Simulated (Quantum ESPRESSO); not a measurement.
# Collinear magnetic orders of MnCO3 (Rhodochrosite) with Quantum ESPRESSO

Aim: find out which collinear order of MnCO3 (Rhodochrosite) costs least.

Method: PBE with U = 4 eV on Mn d (ortho-atomic projectors); plane waves with GBRV 1.5 PBE potentials, no spin-orbit coupling, in Quantum ESPRESSO 7.5.

This is a report of a sequence of runs, with most program output left out.

## Step 1: Starting point

The structure is trigonal, space group R-3c (No. 167). The conventional cell has a = 4.773 Å, b = 4.773 Å, c = 15.642 Å, α = 90.00°, β = 90.00°, γ = 120.00°. Nearest to Mn lie 6 O at 2.19 Å. C has 3 O at 1.29 Å nearest. O has 1 C at 1.29 Å and 2 Mn at 2.19 Å nearest. Farther neighbours and most contacts between anions are not listed.

The cell comes from the Crystallography Open Database.

## Step 2: Start 1: ferro ++

The signs are those of the starting moments on the seeded atoms, the atoms that are given a moment.

The input, pw.in:

```
&CONTROL
  calculation = 'scf'
  prefix = 'pwscf'
  outdir = './tmp'
  pseudo_dir = './pseudo'
  disk_io = 'nowf'
/
&SYSTEM
  ibrav = 0
  celldm(1) = 8
  nat = 10
  ntyp = 3
  ecutwfc = 40
  ecutrho = 280
  nbnd = 55
  occupations = 'smearing'
  smearing = 'fd'
  degauss = 0.00367493
  nspin = 2
  starting_magnetization(1) = 0.3
  starting_magnetization(2) = 0
  starting_magnetization(3) = 0
/
&ELECTRONS
  conv_thr = 2d-08
  electron_maxstep = 150
  mixing_beta = 0.3
/
ATOMIC_SPECIES
Mn     54.9380 mn_pbe_v1.5.uspp.F.UPF
C      12.0110 c_pbe_v1.2.uspp.F.UPF
O      15.9990 o_pbe_v1.2.uspp.F.UPF
CELL_PARAMETERS alat
   0.5637289245524    0.3254690463354    1.2316290017248
  -0.5637289245524    0.3254690463354    1.2316290017248
   0.0000000000000   -0.6509380926707    1.2316290017248
ATOMIC_POSITIONS crystal
Mn      0.0000000000    0.0000000000    0.0000000000
Mn      0.5000000000    0.5000000000    0.5000000000
C       0.2500000000    0.2500000000    0.2500000000
C       0.7500000000    0.7500000000    0.7500000000
O       0.5195000000    0.9805000000    0.2500000000
O       0.2500000000    0.5195000000    0.9805000000
O       0.9805000000    0.2500000000    0.5195000000
O       0.4805000000    0.0195000000    0.7500000000
O       0.7500000000    0.4805000000    0.0195000000
O       0.0195000000    0.7500000000    0.4805000000
K_POINTS automatic
6 6 6 0 0 0
HUBBARD {ortho-atomic}
U Mn-3d 4.0000
```

On the command line:

```bash
$ OMP_NUM_THREADS=1 mpirun -n 4 pw.x -nk 4 -in pw.in > pw.out
```

It took 86 s on 4 MPI ranks of Arm Neoverse V1, shared host; peak memory 0.67 GiB.

Spin moment in the atom's sphere by atom:

```
atom  spin moment in the atom's sphere (μB)
 Mn1                                   4.29
 Mn2                                   4.29
  C3                                   0.02
  C4                                   0.02
  O5                                   0.03
  O6                                   0.03
  O7                                   0.03
  O8                                   0.03
  O9                                   0.03
 O10                                   0.03
```

Read from the output:

* smearing term TS: 3.23e-16 eV
* magnetization: 10 μB
* absolute magnetization: 10.00 μB
* final state: ferromagnetic

## Step 3: Start 2: antiferro +−

pw.in: that of step 2 with these lines changed.

```diff
@@ -11,6 +11,6 @@
   nat = 10
-  ntyp = 3
+  ntyp = 4
   ecutwfc = 40
   ecutrho = 280
-  nbnd = 55
+  nbnd = 50
   occupations = 'smearing'
@@ -20,4 +20,5 @@
   starting_magnetization(1) = 0.3
-  starting_magnetization(2) = 0
+  starting_magnetization(2) = -0.3
   starting_magnetization(3) = 0
+  starting_magnetization(4) = 0
 /
@@ -29,3 +30,4 @@
 ATOMIC_SPECIES
-Mn     54.9380 mn_pbe_v1.5.uspp.F.UPF
+Mn1    54.9380 mn_pbe_v1.5.uspp.F.UPF
+Mn2    54.9380 mn_pbe_v1.5.uspp.F.UPF
 C      12.0110 c_pbe_v1.2.uspp.F.UPF
@@ -37,4 +39,4 @@
 ATOMIC_POSITIONS crystal
-Mn      0.0000000000    0.0000000000    0.0000000000
-Mn      0.5000000000    0.5000000000    0.5000000000
+Mn1     0.0000000000    0.0000000000    0.0000000000
+Mn2     0.5000000000    0.5000000000    0.5000000000
 C       0.2500000000    0.2500000000    0.2500000000
@@ -50,2 +52,3 @@
 HUBBARD {ortho-atomic}
-U Mn-3d 4.0000
+U Mn1-3d 4.0000
+U Mn2-3d 4.0000
```

Wall time 98 s (4 MPI ranks); peak memory 0.75 GiB.

Spin moment in the atom's sphere by atom:

```
atom  spin moment in the atom's sphere (μB)
 Mn1                                   4.29
 Mn2                                  -4.29
  C3                                   0.00
  C4                                   0.00
  O5                                   0.00
  O6                                   0.00
  O7                                   0.00
  O8                                   0.00
  O9                                   0.00
 O10                                   0.00
```

Numbers from this step:

```
smearing term TS       : 0 eV
magnetization          : 0 μB
absolute magnetization : 9.741 μB
final state            : antiferromagnetic
```

## Step 4: Start 3: no spin polarisation

pw.in: that of step 3 with these lines changed.

```diff
@@ -11,3 +11,3 @@
   nat = 10
-  ntyp = 4
+  ntyp = 3
   ecutwfc = 40
@@ -18,7 +18,2 @@
   degauss = 0.00367493
-  nspin = 2
-  starting_magnetization(1) = 0.3
-  starting_magnetization(2) = -0.3
-  starting_magnetization(3) = 0
-  starting_magnetization(4) = 0
 /
@@ -30,4 +25,3 @@
 ATOMIC_SPECIES
-Mn1    54.9380 mn_pbe_v1.5.uspp.F.UPF
-Mn2    54.9380 mn_pbe_v1.5.uspp.F.UPF
+Mn     54.9380 mn_pbe_v1.5.uspp.F.UPF
 C      12.0110 c_pbe_v1.2.uspp.F.UPF
@@ -39,4 +33,4 @@
 ATOMIC_POSITIONS crystal
-Mn1     0.0000000000    0.0000000000    0.0000000000
-Mn2     0.5000000000    0.5000000000    0.5000000000
+Mn      0.0000000000    0.0000000000    0.0000000000
+Mn      0.5000000000    0.5000000000    0.5000000000
 C       0.2500000000    0.2500000000    0.2500000000
@@ -52,3 +46,2 @@
 HUBBARD {ortho-atomic}
-U Mn1-3d 4.0000
-U Mn2-3d 4.0000
+U Mn-3d 4.0000
```

It took 50 s on 4 MPI ranks; peak memory 0.52 GiB.

Read from the output:

```yaml
smearing_term_ts: 0.1011 eV
final_state: non-magnetic (no spin polarisation)
```

## Step 5: Ranking

An order is kept where moments of 0.15 μB or more survive with the typed signs; meshes match where a doubled cell samples the same k points as the first cell.

Orders:

```
               start        final state  typed order kept  energy over the lowest (meV a seeded atom)  largest site moment (μB)  net moment (μB a cell of the first run)  mesh matched  CPU time (s)
            ferro ++      ferromagnetic               yes                                       12.46                     4.294                                       10           yes         342.1
        antiferro +-  antiferromagnetic               yes                                           0                     4.286                                        0           yes         389.9
no spin polarisation       non-magnetic                 -                                        4363                         0                                        0           yes         201.6
```

## Step 6: Occupations of the corrected shells in the lowest state

Occupations of the Hubbard shells:

```
block  type  shell  spin  electrons             occupation numbers
    1   Mn1     3d    up      4.977  0.992 0.992 0.998 0.998 0.998
    1   Mn1     3d  down     0.2104  0.015 0.015 0.021 0.080 0.080
    2   Mn2     3d    up     0.2104  0.015 0.015 0.021 0.080 0.080
    2   Mn2     3d  down      4.977  0.992 0.992 0.998 0.998 0.998
```

## Step 7: Summary of results

- lowest state found: antiferromagnetic (from antiferro +-)
- largest site moment: 4.29 μB
- next state with moments: ferromagnetic, 12.5 meV a seeded atom higher
- state without moments (under the same U): 4363 meV a seeded atom higher

**Reading.** Under a U the spinless run pays the Hubbard penalty of a partly filled shell, so its energy overstates what forming the moments gains. This is the lowest of 3 collinear or spinless starts, no proof of the ground state.

[Logs and program files are shortened in this print: banners, set-up blocks, solver, clock and traceback lines can be left out without a mark of their own.]

[Logs are printed without paths, hosts, clocks, repeated set-up lines and the standing remarks that a program may print on its own settings, such as how far it seeks lower states.]

[Hosts, paths, dates, database ids (printed as entryN), source tags and the programs' standing remarks are cut or masked in the printed files.]

[Where a cell is said to come from a database of computed structures, the database is the Materials Project.]
